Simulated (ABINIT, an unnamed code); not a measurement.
# Be3N2 (P6_3/mmc): one start, several treatments of the self-energy, part 2 of 2

Aim: compare treatments of exchange, screening and correlation for the gap of Be3N2 (P6_3/mmc).

ABINIT 10.8.3; PBEsol and many-body steps on it, plane waves. Known limits of the many-body steps: not at the basis limit; coarse k mesh.

So far. Step 5 (G0W0, von der Linden-Horsch plasmon pole): Against G0W0 in ABINIT (3×3×1 mesh, 104 bands, screening to 141.5 eV, Godby-Needs plasmon pole), the gap moves by −0.029 eV. Step 6 (G0W0, Engel-Farid plasmon pole): Against G0W0 in ABINIT (3×3×1 mesh, 104 bands, screening to 141.5 eV, Godby-Needs plasmon pole), the gap moves by +0.008 eV.

## 7. One-shot COHSEX

This step: one-shot COHSEX on PBEsol, plane waves, norm-conserving pseudopotentials.

Contents of run.abi:

```
acell 3*1.0 Angstrom
rprim 
  2.841679226310 0.000000000023 0.000000000000
  -1.420839613175 2.460966399380 0.000000000000
  0.000000000000 0.000000000000 9.746841010000
ntypat 2
znucl 4 7
natom 10
typat 1 1 1 1 1 1 2 2 2 2
xred 
  0.333333333333 0.666666666667 0.078485970000
  0.666666666667 0.333333333333 0.578485970000
  0.666666666667 0.333333333333 0.921514030000
  0.333333333333 0.666666666667 0.421514030000
  0.000000000000 0.000000000000 0.250000000000
  0.000000000000 0.000000000000 0.750000000000
  0.000000000000 0.000000000000 0.000000000000
  0.000000000000 0.000000000000 0.500000000000
  0.333333333333 0.666666666667 0.250000000000
  0.666666666667 0.333333333333 0.750000000000
pp_dirpath "pseudos"
pseudos "Be.upf, N.upf"
ecut 38
ngkpt 3 3 1
nshiftk 1
shiftk 0 0 0
kptopt 1
chksymbreak 0
istwfk *1
occopt 1
irdwfk 1
optdriver 4
nband 104
gwcalctyp 7
ecutsigx 38
symsigma 1
nkptgw 2
kptgw 
  0.0000000000 0.0000000000 0.0000000000
  0.3333333333 0.0000000000 0.0000000000
bdgw 
  21 24
  21 24
ecuteps 5.2
irdscr 1
indata_prefix "in"
outdata_prefix "out"
tmpdata_prefix "tmp"
```

Launch:

```
OMP_NUM_THREADS=1 mpirun -n 4 abinit run.abi > log
```

Numbers of over 12 decimals in the logs are rounded to 6 here.

The program printed:

```text
.Version 10.8.3 of ABINIT. v10.8.2 released Aug 2026.

 Symmetries : space group P6_3/m m c (#194); Bravais hP (primitive hexag.)
[... echo of the input left out ...]
== DATASET  1 ==================================================================
-   mpi_nproc: 4, omp_nthreads: 1 (-1 if OMP is not activated)

--- !DatasetInfo
iteration_state: {dtset: 1, }
dimensions: {natom: 10, nkpt: 3, mband: 104, nsppol: 1, nspinor: 1, nspden: 1, mpw: 5169, }
cutoff_energies: {ecut:  38.0, pawecutdg:  -1.0, }
[...]
Band     E0 <VxcDFT>   SigX SigC(E0)      Z dSigC/dE  Sig(E)    E-E0       E
[...]
23  10.288 -11.928  -6.601  -5.732   1.000   0.000 -12.333  -0.405   9.883
       24  11.621 -12.067  -6.489  -5.915   1.000   0.000 -12.404  -0.337  11.284

== END DATASET(S) ==============================================================
================================================================================

 -outvars: echo values of variables after computation  --------
           etotal      0.0000000000E+00
            nband         104
             nkpt           3
          spgroup         194
 [... the other variables as echoed above ...]

 Calculation completed.
```

This step gave:

- quasiparticle gap on the points computed: 7.280 eV
- starting gap on the mesh: 4.575 eV
- k of the valence top: 0, 0, 0
- k of the conduction bottom: 0.3333, 0, 0
- least direct quasiparticle gap on the computed points: 8.454 eV

Against G0W0 in ABINIT (3×3×1 mesh, 104 bands, screening to 141.5 eV, Godby-Needs plasmon pole), the gap moves by +1.199 eV.

## 8. One-shot Hartree-Fock

This step: one-shot Hartree-Fock on PBEsol, plane waves, norm-conserving pseudopotentials.

run.abi: that of step 7 with these lines changed.

```diff
@@ -32,4 +32,4 @@
 optdriver 4
-nband 104
-gwcalctyp 7
+nband 26
+gwcalctyp 5
 ecutsigx 38
@@ -43,4 +43,4 @@
   21 24
-ecuteps 5.2
-irdscr 1
+ixc_sigma 40
+fftgw 31
 indata_prefix "in"
```

The program printed:

```text
.Version 10.8.3 of ABINIT. v10.8.2 released Aug 2026.

 Symmetries : space group P6_3/m m c (#194); Bravais hP (primitive hexag.)
[... echo of the input left out ...]
== DATASET  1 ==================================================================
-   mpi_nproc: 4, omp_nthreads: 1 (-1 if OMP is not activated)

--- !DatasetInfo
iteration_state: {dtset: 1, }
dimensions: {natom: 10, nkpt: 3, mband: 26, nsppol: 1, nspinor: 1, nspden: 1, mpw: 5169, }
cutoff_energies: {ecut:  38.0, pawecutdg:  -1.0, }
[...]
Band     E0 <VxcDFT>   SigX SigC(E0)      Z dSigC/dE  Sig(E)    E-E0       E
[...]
23  10.288 -11.928  -6.601   0.000   1.000   0.000  -6.601   5.327  15.615
       24  11.621 -12.067  -6.489   0.000   1.000   0.000  -6.489   5.578  17.200

== END DATASET(S) ==============================================================
================================================================================

 -outvars: echo values of variables after computation  --------
           etotal      0.0000000000E+00
            nband          26
             nkpt           3
          spgroup         194
 [... the other variables as echoed above ...]

 Calculation completed.
```

This step gave:

```yaml
quasiparticle_gap_on_the_points_computed: 14.22 eV
starting_gap_on_the_mesh: 4.575 eV
k_of_the_valence_top: 0, 0, 0
k_of_the_conduction_bottom: 0.3333, 0, 0
least_direct_quasiparticle_gap_on_the_computed_points: 15.34 eV
```

Against G0W0 in ABINIT (3×3×1 mesh, 104 bands, screening to 141.5 eV, Godby-Needs plasmon pole), the gap moves by +8.138 eV.

## 9. Screening, 3×3×1 mesh, 104 bands, screening to 141.5 eV

This step: RPA screening on PBEsol, plane waves, norm-conserving pseudopotentials.

run.abi: that of step 8 with these lines changed.

```diff
@@ -31,16 +31,14 @@
 irdwfk 1
-optdriver 4
-nband 26
-gwcalctyp 5
-ecutsigx 38
-symsigma 1
-nkptgw 2
-kptgw 
-  0.0000000000 0.0000000000 0.0000000000
-  0.3333333333 0.0000000000 0.0000000000
-bdgw 
-  21 24
-  21 24
-ixc_sigma 40
-fftgw 31
+optdriver 3
+nband 104
+ecuteps 5.2
+inclvkb 2
+awtr 1
+symchi 1
+gwcalctyp 2
+nfreqre 16
+freqremax 40 eV
+nfreqim 8
+spmeth 1
+nomegasf 120
 indata_prefix "in"
```

The program printed:

```text
.Version 10.8.3 of ABINIT. v10.8.2 released Aug 2026.

 Symmetries : space group P6_3/m m c (#194); Bravais hP (primitive hexag.)
[... echo of the input left out ...]
== DATASET  1 ==================================================================
-   mpi_nproc: 4, omp_nthreads: 1 (-1 if OMP is not activated)

--- !DatasetInfo
iteration_state: {dtset: 1, }
dimensions: {natom: 10, nkpt: 3, mband: 104, nsppol: 1, nspinor: 1, nspden: 1, mpw: 5169, }
cutoff_energies: {ecut:  38.0, pawecutdg:  -1.0, }
electrons: {nelect:   4.40000000E+01, charge:   0.00000000E+00, occopt:   1.00000000E+00, tsmear:   1.00000000E-02, }

 SCREENING: Calculation of the susceptibility and dielectric matrices

 Based on a program developped by R.W. Godby, V. Olevano, G. Onida, and L. Reining.
 Incorporated in ABINIT by V. Olevano, G.-M. Rignanese, and M. Torrent.
.Using double precision arithmetic ; gwpc =  8

[... cell and pseudopotentials left out ...]
--------------------------------------------------------------------------------

 ==== K-mesh for the wavefunctions ====
 Number of points in the irreducible wedge :     3
[... list of points left out ...]
 Together with 24 symmetry operations and time-reversal symmetry
 yields     9 points in the full Brillouin Zone.

 ==== Q-mesh for the screening function ====
 Number of points in the irreducible wedge :     3
[... list of points left out ...]
 Together with 24 symmetry operations and time-reversal symmetry
 yields     9 points in the full Brillouin Zone.

 setmesh: FFT mesh size selected  =    18x   18x   72
          total number of points  =        23328

 vcoul_init : cutoff-mode = AUXILIARY_FUNCTION
 q-points for optical limit:   1
     1)      0.000010    0.000020    0.000030

- screening: taking advantage of time-reversal symmetry
- Maximum band index for partially occupied states nbvw = 22
- Remaining bands to be divided among processors   nbcw = 82
- Number of bands treated by each node ~20

 Number of electrons calculated from density =   44.0000; Expected =   44.0000
 average of density, n =  0.095656
 r_s =    1.3564
 omega_plasma =   29.8340 [eV]

 calculating chi0 at frequencies [eV] :
  1    0.000000E+00    0.000000E+00
  2    2.666667E+00    0.000000E+00
  3    5.333333E+00    0.000000E+00
[...]
23    0.000000E+00    7.598198E+01
 24    0.000000E+00    1.069835E+02

--------------------------------------------------------------------------------
  q-point number  1        q = ( 0.000000, 0.000000, 0.000000) [r.l.u.]
--------------------------------------------------------------------------------
[... chi0 elements left out ...]
  [... further frequencies ...]

 No. of calculated frequencies >  15, stop printing
 For q-point:  0.000010 0.000020 0.000030
  dielectric constant =   5.1396
  dielectric constant without local fields =   5.5800

  Average fulfillment of the sum rule on Im[epsilon] for q-point    1 :     65.96  [%]
[... wings left out ...]
  q-point number  2        q = ( 0.333333, 0.000000, 0.000000) [r.l.u.]
--------------------------------------------------------------------------------
[... chi0 elements left out ...]
  [... further frequencies ...]

 No. of calculated frequencies >  15, stop printing
  Average fulfillment of the sum rule on Im[epsilon] for q-point    2 :     63.01  [%]

 [... 1 further q-points ...]
```

Numbers from this step:

```
ε∞ with local fields, on this mesh, along the program's q direction : 5.140
the same without local fields                                       : 5.58
plasma frequency                                                    : 29.83 eV
plane waves in the screening matrix                                 : 265
```

## 10. G0W0, contour deformation

This step: G0W0 on PBEsol, plane waves, norm-conserving pseudopotentials.

run.abi: that of step 9 with these lines changed.

```diff
@@ -31,14 +31,16 @@
 irdwfk 1
-optdriver 3
+optdriver 4
 nband 104
+gwcalctyp 2
+ecutsigx 38
+symsigma 1
+nkptgw 2
+kptgw 
+  0.0000000000 0.0000000000 0.0000000000
+  0.3333333333 0.0000000000 0.0000000000
+bdgw 
+  21 24
+  21 24
 ecuteps 5.2
-inclvkb 2
-awtr 1
-symchi 1
-gwcalctyp 2
-nfreqre 16
-freqremax 40 eV
-nfreqim 8
-spmeth 1
-nomegasf 120
+irdscr 1
 indata_prefix "in"
```

The program printed:

```text
.Version 10.8.3 of ABINIT. v10.8.2 released Aug 2026.

 Symmetries : space group P6_3/m m c (#194); Bravais hP (primitive hexag.)
[... echo of the input left out ...]
== DATASET  1 ==================================================================
-   mpi_nproc: 4, omp_nthreads: 1 (-1 if OMP is not activated)

--- !DatasetInfo
iteration_state: {dtset: 1, }
dimensions: {natom: 10, nkpt: 3, mband: 104, nsppol: 1, nspinor: 1, nspden: 1, mpw: 5169, }
cutoff_energies: {ecut:  38.0, pawecutdg:  -1.0, }
[...]
Band     E0 <VxcDFT>   SigX SigC(E0)      Z dSigC/dE  Sig(E)    E-E0       E
[...]
24  11.621 -12.067  -6.489  -4.188   0.828  -0.207 -10.915   1.152  12.773
       24   0.000   0.000   0.000  -0.001   0.000   0.000  -0.001  -0.001  -0.001

== END DATASET(S) ==============================================================
================================================================================

 -outvars: echo values of variables after computation  --------
           etotal      0.0000000000E+00
            nband         104
             nkpt           3
          spgroup         194
 [... the other variables as echoed above ...]

 Calculation completed.
```

This step gave:

```
G0W0 gap on the points computed              : 6.102 eV
starting gap on the mesh                     : 4.575 eV
k of the valence top                         : 0, 0, 0
k of the conduction bottom                   : 0.3333, 0, 0
least direct G0W0 gap on the computed points : 7.286 eV
```

Against G0W0 in ABINIT (3×3×1 mesh, 104 bands, screening to 141.5 eV, Godby-Needs plasmon pole), the gap moves by +0.021 eV.

## 11. The runs together

```csv
run,mesh,bands,screening cutoff (eV),DFT gap (eV),gap on the mesh (eV),direct (eV),ε∞ used
"G0W0, Godby-Needs plasmon pole",3×3×1,104,141.5,4.575,6.081,7.273,5.11
"G0W0, von der Linden-Horsch plasmon pole",3×3×1,104,141.5,4.575,6.052,7.292,5.11
"G0W0, Engel-Farid plasmon pole",3×3×1,104,141.5,4.575,6.089,7.307,5.11
one-shot COHSEX,3×3×1,104,141.5,4.575,7.280,8.454,5.11
one-shot Hartree-Fock,3×3×1,-,-,4.575,14.219,15.339,-
"G0W0, contour deformation",3×3×1,104,141.5,4.575,6.102,7.286,5.14
```

## 12. What came out

| Property | Result |
| --- | --- |
| G0W0, Godby-Needs plasmon pole | 6.081 eV |
| G0W0, von der Linden-Horsch plasmon pole | 6.052 eV |
| G0W0, Engel-Farid plasmon pole | 6.089 eV |
| one-shot COHSEX | 7.280 eV |
| one-shot Hartree-Fock | 14.219 eV |
| G0W0, contour deformation | 6.102 eV |
| known limits | not at the basis limit; coarse k mesh |

What this shows: G0W0, von der Linden-Horsch plasmon pole: −0.029 eV against G0W0, Godby-Needs plasmon pole. G0W0, Engel-Farid plasmon pole: +0.008 eV against G0W0, Godby-Needs plasmon pole. One-shot COHSEX: +1.199 eV against G0W0, Godby-Needs plasmon pole. One-shot Hartree-Fock: +8.138 eV against G0W0, Godby-Needs plasmon pole. G0W0, contour deformation: +0.021 eV against G0W0, Godby-Needs plasmon pole. Bare exchange alone opens the gap to 14.22 eV; against G0W0, correlation takes back 8.14 eV. Static COHSEX lies above G0W0: it lacks the factor Z and overstates the Coulomb hole of the filled states. Bands and cutoff are finite, so the gap is not at the basis limit. The miss can reach some tenths of an eV and take either sign; the mesh is an error of its own. In the G0W0 runs levels were corrected at 2 k points alone, so a gap called «on the mesh» is the least over those, and an edge elsewhere would be missed. A denser mesh or path gives a starting gap of 3.25 eV: the GW mesh misses a band edge, so its gaps are not the fundamental one. The 3×3×1 mesh is coarse for this cell, which bears on the long-range parts of exchange and screening.

[Paths, hosts, dates, memory and timing lines, banners, echoed tables and standing remarks are left out of the program output.]

[Logs are printed without paths, hosts, clocks, repeated set-up lines and the standing remarks that a program may print on its own settings, such as how far it seeks lower states.]

[Runs of the session that timed out or met a known fault of the program may be left out.]

[Hosts, paths, dates, database ids (printed as entryN), source tags and the programs' standing remarks are cut or masked in the printed files.]

[G0W0 gaps are taken among the corrected bands and points alone; a level outside them can change the order at an edge.]

[Where the unnamed code stands beside ABINIT at settings called matched, ABINIT's density can come from a denser mesh and the files from another edition; pairs whose starting gaps differed by over 0.03 eV were left out, so agreement reads better than it is.]
